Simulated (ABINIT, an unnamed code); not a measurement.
## A GW chain in ABINIT: CsI (Pm-3m)

Wanted: ground state, empty states, screening and self-energy for CsI (Pm-3m).

Program: ABINIT 10.8.3. Level of theory: PBE and many-body steps on it, plane waves. Results are calculated unless marked as measured.

### Step 1. Set-up

Symmetry: Pm-3m, No. 221, cubic system. Conventional cell: a = 4.567 Å, b = 4.567 Å, c = 4.567 Å, α = 90.00°, β = 90.00°, γ = 90.00°. Nearest to Cs lie 8 I at 3.95 Å. Nearest to I lie 8 Cs at 3.95 Å. Farther neighbours and most contacts between anions are not listed.

As a file:

```cif
data_structure
_symmetry_space_group_name_H-M 'P 1'
_symmetry_Int_Tables_number 1
_cell_length_a 4.5667
_cell_length_b 4.5667
_cell_length_c 4.5667
_cell_angle_alpha 90.000
_cell_angle_beta 90.000
_cell_angle_gamma 90.000
_cell_volume 95.24
loop_
_atom_site_label
_atom_site_type_symbol
_atom_site_fract_x
_atom_site_fract_y
_atom_site_fract_z
_atom_site_occupancy
Cs1 Cs 0.00000 0.00000 0.00000 1
I2 I 0.50000 0.50000 0.50000 1
```

The cell and positions come from the Crystallography Open Database and are kept as given unless a step says otherwise. Spin-orbit coupling is left out unless a step names it.

### Step 2. Ground state

This step: ABINIT 10.8.3; DFT, PBE, plane waves, norm-conserving pseudopotentials.

The ground-state density comes first.

Input file run.abi:

```
acell 3*1.0 Angstrom
rprim 
  4.566700000000 0.000000000000 0.000000000000
  0.000000000000 4.566700000000 0.000000000000
  0.000000000000 0.000000000000 4.566700000000
ntypat 2
znucl 55 53
natom 2
typat 1 2
xred 
  0.000000000000 0.000000000000 0.000000000000
  0.500000000000 0.500000000000 0.500000000000
pp_dirpath "pseudos"
pseudos "Cs.upf, I.upf"
ecut 31
ngkpt 4 4 4
nshiftk 1
shiftk 0 0 0
kptopt 1
chksymbreak 0
nband 13
occopt 1
tolvrs 1e-10
nstep 60
prtwf 0
optforces 0
optstress 0
indata_prefix "in"
outdata_prefix "out"
tmpdata_prefix "tmp"
```

Run with:

```sh
> OMP_NUM_THREADS=1 mpirun -n 4 abinit run.abi > log
```

Numbers of over 12 decimals in the logs are rounded to 6 here.

Log:

```text
.Version 10.8.3 of ABINIT. v10.8.2 released Aug 2026.

 Symmetries : space group Pm -3 m (#221); Bravais cP (primitive cubic)
================================================================================
 Values of the parameters that define the memory need of the present run
     intxc =       0    ionmov =       0      iscf =       7    lmnmax =       8
     lnmax =       8     mgfft =      45  mpssoang =       4    mqgrid =    3001
     natom =       2  nloc_mem =       1    nspden =       1   nspinor =       1
    nsppol =       1      nsym =      48    n1xccc =    2501    ntypat =       2
    occopt =       1   xclevel =       2
-    mband =          13        mffmem =           1         mkmem =           3
       mpw =        5320          nfft =       91125          nkpt =          10
================================================================================
  Rough estimation (10% accuracy) of disk space for files :
================================================================================

--------------------------------------------------------------------------------
------------- Echo of variables that govern the present computation ------------
--------------------------------------------------------------------------------
 -outvars: echo values of preprocessed input variables --------
            acell      1.8897261259E+00  1.8897261259E+00  1.8897261259E+00 Bohr

      chksymbreak           0
             ecut      3.10000000E+01 Hartree
-          fftalg         312

              ixc     -101130
              kpt      0.00000000E+00  0.00000000E+00  0.00000000E+00
                       2.50000000E-01  0.00000000E+00  0.00000000E+00
                       5.00000000E-01  0.00000000E+00  0.00000000E+00
                       2.50000000E-01  2.50000000E-01  0.00000000E+00
                       5.00000000E-01  2.50000000E-01  0.00000000E+00
                       5.00000000E-01  5.00000000E-01  0.00000000E+00
                       2.50000000E-01  2.50000000E-01  2.50000000E-01
                       5.00000000E-01  2.50000000E-01  2.50000000E-01
                       5.00000000E-01  5.00000000E-01  2.50000000E-01
                       5.00000000E-01  5.00000000E-01  5.00000000E-01
         kptrlatt        4    0    0      0    4    0      0    0    4
          kptrlen      3.45192492E+01
P           mkmem           3
            natom           2
            nband          13
            ngfft          45      45      45
             nkpt          10
            nstep          60
             nsym          48
           ntypat           2
              occ      2.000000  2.000000  2.000000  2.000000  2.000000  2.000000
                       2.000000  2.000000  0.000000  0.000000  0.000000  0.000000
                       0.000000
        optforces           0
        optstress           0
            prtwf           0
            rprim      4.5667000000E+00  0.0000000000E+00  0.0000000000E+00
                       0.0000000000E+00  4.5667000000E+00  0.0000000000E+00
[...]
spgroup         221

           tolvrs      1.00000000E-10

             xred      0.0000000000E+00  0.0000000000E+00  0.0000000000E+00
[...]
znucl       55.00000   53.00000

================================================================================

 chkinp: Checking input parameters for consistency.

================================================================================
== DATASET  1 ==================================================================
-   mpi_nproc: 4, omp_nthreads: 1 (-1 if OMP is not activated)

--- !DatasetInfo
iteration_state: {dtset: 1, }
dimensions: {natom: 2, nkpt: 10, mband: 13, nsppol: 1, nspinor: 1, nspden: 1, mpw: 5320, }
cutoff_energies: {ecut:  31.0, pawecutdg:  -1.0, }
electrons: {nelect:   1.60000000E+01, charge:   0.00000000E+00, occopt:   1.00000000E+00, tsmear:   1.00000000E-02, }

 Real(R)+Recip(G) space primitive vectors, cartesian coordinates (Bohr,Bohr^-1):
 R(1)=  8.6298123  0.0000000  0.0000000  G(1)=  0.1158774  0.0000000  0.0000000
 R(2)=  0.0000000  8.6298123  0.0000000  G(2)=  0.0000000  0.1158774  0.0000000
 R(3)=  0.0000000  0.0000000  8.6298123  G(3)=  0.0000000  0.0000000  0.1158774
 Unit cell volume ucvol=  6.4269371E+02 bohr^3
 Angles (23,13,12)=  9.00000000E+01  9.00000000E+01  9.00000000E+01 degrees

 getcut: wavevector=  0.0000  0.0000  0.0000  ngfft=  45  45  45
         ecut(hartree)=     31.000   => boxcut(ratio)=   2.03425

--- Pseudopotential description ------------------------------------------------
- Cs Generated using ONCVPSP code by D. R. Hamann
- 55.00000   9.00000  171031                  znucl, zion, pspdat
12 -101130 3 -1 2414                          pspcod,pspxc,lmax,lloc,mmax
     nproj     2     2     2     2
  pspatm : epsatm=   22.81663564
         --- l  ekb(1:nproj) -->
[...]
pspatm: atomic psp has been read  and splines computed

- I Generated using ONCVPSP code by D. R. Hamann
- 53.00000   7.00000  171031                  znucl, zion, pspdat
12 -101130 2 -1 1196                          pspcod,pspxc,lmax,lloc,mmax
     nproj     2     2     2     0
  pspatm : epsatm=   19.17056757
         --- l  ekb(1:nproj) -->
[...]
2    4.134838    0.711910
 pspatm: atomic psp has been read  and splines computed

   6.71795251E+02                                ecore*ucvol(ha*bohr**3)
--------------------------------------------------------------------------------

_setup2: Arith. and geom. avg. npw (full set) are    5296.047    5296.008

================================================================================

--- !BeginCycle
iteration_state: {dtset: 1, }
solver: {iscf: 7, nstep: 60, nline: 4, wfoptalg: 0, }
tolerances: {tolvrs: 1.00E-10, }

     iter   Etot(hartree)      deltaE(h)  residm     vres2
 ETOT  1  -36.409372414613    -3.641E+01 1.603E-02 7.945E+01
 ETOT  2  -36.426373695827    -1.700E-02 7.998E-04 2.697E+00
 ETOT  3  -36.426507158467    -1.335E-04 7.483E-04 2.923E-01
 ETOT  4  -36.426522400633    -1.524E-05 2.651E-04 9.044E-03
 ETOT  5  -36.426523025049    -6.244E-07 1.443E-04 1.939E-04
 ETOT  6  -36.426523056510    -3.146E-08 5.349E-05 7.819E-06
 ETOT  7  -36.426523059484    -2.973E-09 2.756E-05 1.104E-07
 ETOT  8  -36.426523059787    -3.034E-10 1.861E-05 4.914E-09
 ETOT  9  -36.426523059821    -3.380E-11 1.194E-05 2.615E-09
 ETOT 10  -36.426523059825    -4.633E-12 2.165E-05 1.860E-10
 ETOT 11  -36.426523059826    -9.877E-13 1.420E-05 8.099E-11

 At SCF step   11       vres2   =  8.10E-11 < tolvrs=  1.00E-10 =>converged.

--- !ResultsGS
iteration_state: {dtset: 1, }
comment   : Summary of ground state results
lattice_vectors:
- [  8.6298123,   0.0000000,   0.0000000, ]
- [  0.0000000,   8.6298123,   0.0000000, ]
- [  0.0000000,   0.0000000,   8.6298123, ]
lattice_lengths: [   8.62981,    8.62981,    8.62981, ]
lattice_angles: [ 90.000,  90.000,  90.000, ] # degrees, (23, 13, 12)
lattice_volume:   6.4269371E+02
convergence: {deltae: -9.877E-13, res2:  8.099E-11, residm:  1.420E-05, diffor:  0.000E+00, }
etotal    :  -3.64265231E+01
entropy   :   0.00000000E+00
fermie    :   5.05862538E-02
cartesian_stress_tensor: null
pressure_GPa: null
xred      :
- [  0.0000E+00,   0.0000E+00,   0.0000E+00, Cs]
- [  5.0000E-01,   5.0000E-01,   5.0000E-01,  I]
cartesian_forces: null
force_length_stats: {min: null, max: null, mean: null, }

 Integrated electronic density in atomic spheres:
 ------------------------------------------------
 Atom  Sphere_radius  Integrated_density
    1        2.00000          4.46203383
    2        2.00000          2.89347394
================================================================================

 ----iterations are completed or convergence reached----

 Mean square residual over all n,k,spin=   13.438E-08; max=  14.201E-06
 reduced coordinates (array xred) for    2 atoms
       0.000000000000      0.000000000000      0.000000000000
       0.500000000000      0.500000000000      0.500000000000
 rms dE/dt=  0.0000E+00; max dE/dt=  0.0000E+00; dE/dt below (all hartree)
    1       0.000000000000      0.000000000000      0.000000000000
    2       0.000000000000      0.000000000000      0.000000000000

 cartesian coordinates (angstrom) at end:
    1      0.000000     0.000000     0.000000
    2      2.283350     2.283350     2.283350
 length scales=  1.889726125908  1.889726125908  1.889726125908 bohr
              =  1.000000000000  1.000000000000  1.000000000000 angstroms
 prteigrs : about to open file out_EIG
 Fermi (or HOMO) energy (hartree) =   0.05059   Average Vxc (hartree)=  -0.28714
 Eigenvalues (hartree) for nkpt=  10  k points:
 kpt#   1, nband= 13, wtk=  0.01563, kpt=  0.0000  0.0000  0.0000 (reduced coord)
  -0.69853   -0.34094   -0.20967   -0.20967   -0.20967    0.04743    0.04743    0.04743
   0.19327    0.20470    0.20470    0.33663    0.33663
 prteigrs : prtvol=0 or 1, do not print more k-points.

--- !EnergyTerms
iteration_state     : {dtset: 1, }
comment             : Components of total free energy in Hartree
kinetic             :  8.35023050457755E+00
hartree             :  4.04658032339106E+00
xc                  : -1.09038197485022E+01
Ewald energy        : -2.72249608835930E+01
psp_core            :  1.04528057630012E+00
local_psp           : -1.69333589350846E+01
non_local_psp       :  5.19352510308476E+00
total_energy        : -3.64265230598264E+01
total_energy_eV     : -9.91216188579069E+02
band_energy         : -3.19734720522996E+00

== END DATASET(S) ==============================================================
================================================================================

 -outvars: echo values of variables after computation  --------
           etotal     -3.6426523060E+01
            nband          13
             nkpt          10
          spgroup         221
 [... the other variables as echoed above ...]

 Calculation completed.
```

Elapsed: 11 s, on 4 MPI ranks of Arm Neoverse V1, shared host; peak memory 0.31 GiB.

Numbers from this step:

```
total energy               : -991.2162 eV
gap                        : 3.883 eV
k of the valence top       : 0.5, 0.5, 0
k of the conduction bottom : 0, 0, 0
least direct gap           : 3.969 eV
```

The gap is indirect, with the least direct gap 0.09 eV higher.

### Step 3. Empty states on the mesh, 4×4×4 mesh, 578 bands

The sums over transitions need many empty states on a uniform mesh; this step solves for them.

run.abi: that of step 2 with these lines changed.

```diff
@@ -20,9 +20,10 @@
 chksymbreak 0
-nband 13
-occopt 1
-tolvrs 1e-10
+iscf -2
+irdden 1
+istwfk *1
+nband 578
+nbdbuf 52
+tolwfr 1e-09
 nstep 60
-prtwf 0
-optforces 0
-optstress 0
+prtvol 0
 indata_prefix "in"
```

Log:

```text
.Version 10.8.3 of ABINIT. v10.8.2 released Aug 2026.

 Symmetries : space group Pm -3 m (#221); Bravais cP (primitive cubic)
[... echo of the input left out ...]
== DATASET  1 ==================================================================
-   mpi_nproc: 4, omp_nthreads: 1 (-1 if OMP is not activated)

--- !DatasetInfo
iteration_state: {dtset: 1, }
dimensions: {natom: 2, nkpt: 10, mband: 578, nsppol: 1, nspinor: 1, nspden: 1, mpw: 5400, }
cutoff_energies: {ecut:  31.0, pawecutdg:  -1.0, }
electrons: {nelect:   1.60000000E+01, charge:   0.00000000E+00, occopt:   1.00000000E+00, tsmear:   1.00000000E-02, }

 Real(R)+Recip(G) space primitive vectors, cartesian coordinates (Bohr,Bohr^-1):
 R(1)=  8.6298123  0.0000000  0.0000000  G(1)=  0.1158774  0.0000000  0.0000000
 R(2)=  0.0000000  8.6298123  0.0000000  G(2)=  0.0000000  0.1158774  0.0000000
 R(3)=  0.0000000  0.0000000  8.6298123  G(3)=  0.0000000  0.0000000  0.1158774
 Unit cell volume ucvol=  6.4269371E+02 bohr^3
 Angles (23,13,12)=  9.00000000E+01  9.00000000E+01  9.00000000E+01 degrees

 getcut: wavevector=  0.0000  0.0000  0.0000  ngfft=  45  45  45
         ecut(hartree)=     31.000   => boxcut(ratio)=   2.03425

--- Pseudopotential description ------------------------------------------------
- Cs Generated using ONCVPSP code by D. R. Hamann
- 55.00000   9.00000  171031                  znucl, zion, pspdat
12 -101130 3 -1 2414                          pspcod,pspxc,lmax,lloc,mmax
     nproj     2     2     2     2
  pspatm : epsatm=   22.81663564
         --- l  ekb(1:nproj) -->
             0    6.176104    0.756334
             1    6.263084    0.786397
             2    3.737592    0.906929
[...]
pspatm: atomic psp has been read  and splines computed

- I Generated using ONCVPSP code by D. R. Hamann
- 53.00000   7.00000  171031                  znucl, zion, pspdat
12 -101130 2 -1 1196                          pspcod,pspxc,lmax,lloc,mmax
     nproj     2     2     2     0
  pspatm : epsatm=   19.17056757
         --- l  ekb(1:nproj) -->
[...]
pspatm: atomic psp has been read  and splines computed

--------------------------------------------------------------------------------

================================================================================
 prteigrs : about to open file out_EIG
 Non-SCF case, kpt    1 (  0.00000  0.00000  0.00000), residuals and eigenvalues=
  6.19E-11  1.11E-10  6.33E-11  6.76E-11  7.91E-11  3.15E-11  3.50E-11  9.36E-11
  5.07E-11  4.30E-11  5.66E-11  4.66E-11  6.37E-11  7.10E-11  5.25E-11  5.73E-11
  1.26E-10  1.64E-10  2.09E-10  1.24E-10  1.67E-10  1.97E-10  4.06E-11  6.15E-11
[...]
1.21E-03  2.74E-03
 -6.9853E-01 -3.4094E-01 -2.0967E-01 -2.0967E-01 -2.0967E-01  4.7430E-02
  4.7430E-02  4.7430E-02  1.9327E-01  2.0470E-01  2.0470E-01  3.3663E-01
  3.3663E-01  3.3663E-01  4.2726E-01  4.2726E-01  4.7388E-01  4.7388E-01
[...]
6.6862E+00  6.7260E+00  6.7488E+00  6.7492E+00  6.7501E+00  6.7565E+00
  6.7570E+00  6.7585E+00  6.7598E+00  6.7642E+00  6.7752E+00  6.7769E+00
  6.7781E+00  6.7871E+00
 prteigrs : prtvol=0 or 1, do not print more k-points.

--- !ResultsGS
iteration_state: {dtset: 1, }
comment   : Summary of ground state results
lattice_vectors:
- [  8.6298123,   0.0000000,   0.0000000, ]
- [  0.0000000,   8.6298123,   0.0000000, ]
- [  0.0000000,   0.0000000,   8.6298123, ]
lattice_lengths: [   8.62981,    8.62981,    8.62981, ]
lattice_angles: [ 90.000,  90.000,  90.000, ] # degrees, (23, 13, 12)
lattice_volume:   6.4269371E+02
convergence: {deltae:  0.000E+00, res2:  0.000E+00, residm:  9.950E-10, diffor:  0.000E+00, }
etotal    :  -3.64265231E+01
entropy   :   0.00000000E+00
fermie    :   5.05862538E-02
cartesian_stress_tensor: null
pressure_GPa: null
xred      :
- [  0.0000E+00,   0.0000E+00,   0.0000E+00, Cs]
- [  5.0000E-01,   5.0000E-01,   5.0000E-01,  I]
cartesian_forces: null
force_length_stats: {min: null, max: null, mean: null, }

 Integrated electronic density in atomic spheres:
 ------------------------------------------------
 Atom  Sphere_radius  Integrated_density
[...]
================================================================================

 ----iterations are completed or convergence reached----

 Mean square residual over all n,k,spin=   31.457E-11; max=  99.504E-11
 reduced coordinates (array xred) for    2 atoms
       0.000000000000      0.000000000000      0.000000000000
       0.500000000000      0.500000000000      0.500000000000

 cartesian coordinates (angstrom) at end:
    1      0.000000     0.000000     0.000000
    2      2.283350     2.283350     2.283350
 length scales=  1.889726125908  1.889726125908  1.889726125908 bohr
              =  1.000000000000  1.000000000000  1.000000000000 angstroms
 prteigrs : about to open file out_EIG
 Eigenvalues (hartree) for nkpt=  10  k points:
 kpt#   1, nband=578, wtk=  0.01563, kpt=  0.0000  0.0000  0.0000 (reduced coord)
[...]
6.66488    6.66488    6.68612    6.68612    6.68616    6.72600    6.74883    6.74923
   6.75013    6.75650    6.75697    6.75849    6.75982    6.76420    6.77523    6.77687
   6.77807    6.78711
 prteigrs : prtvol=0 or 1, do not print more k-points.

== END DATASET(S) ==============================================================
================================================================================

 -outvars: echo values of variables after computation  --------
            nband         578
             nkpt          10
          spgroup         221
 [... the other variables as echoed above ...]

 Calculation completed.
```

Wall time 14 min (4 MPI ranks); peak memory 0.8 GiB.

Numbers from this step:

- gap: 3.883 eV
- k of the valence top: 0.5, 0.5, 0
- k of the conduction bottom: 0, 0, 0
- least direct gap: 3.969 eV
- k points computed: 10
- lowest point of the top converged band, above the valence top: 170.3732 eV

On this mesh the gap is 3.883 eV.

(Continued in part 2 of 2.)

[Paths, hosts, dates, memory and timing lines, banners, echoed tables and standing remarks are left out of the program output.]

[Logs are printed without paths, hosts, clocks, repeated set-up lines and the standing remarks that a program may print on its own settings, such as how far it seeks lower states.]

[Runs of the session that timed out or met a known fault of the program may be left out.]

[Hosts, paths, dates, database ids (printed as entryN), source tags and the programs' standing remarks are cut or masked in the printed files.]

[G0W0 gaps are taken among the corrected bands and points alone; a level outside them can change the order at an edge.]

[Where the unnamed code stands beside ABINIT at settings called matched, ABINIT's density can come from a denser mesh and the files from another edition; pairs whose starting gaps differed by over 0.03 eV were left out, so agreement reads better than it is.]
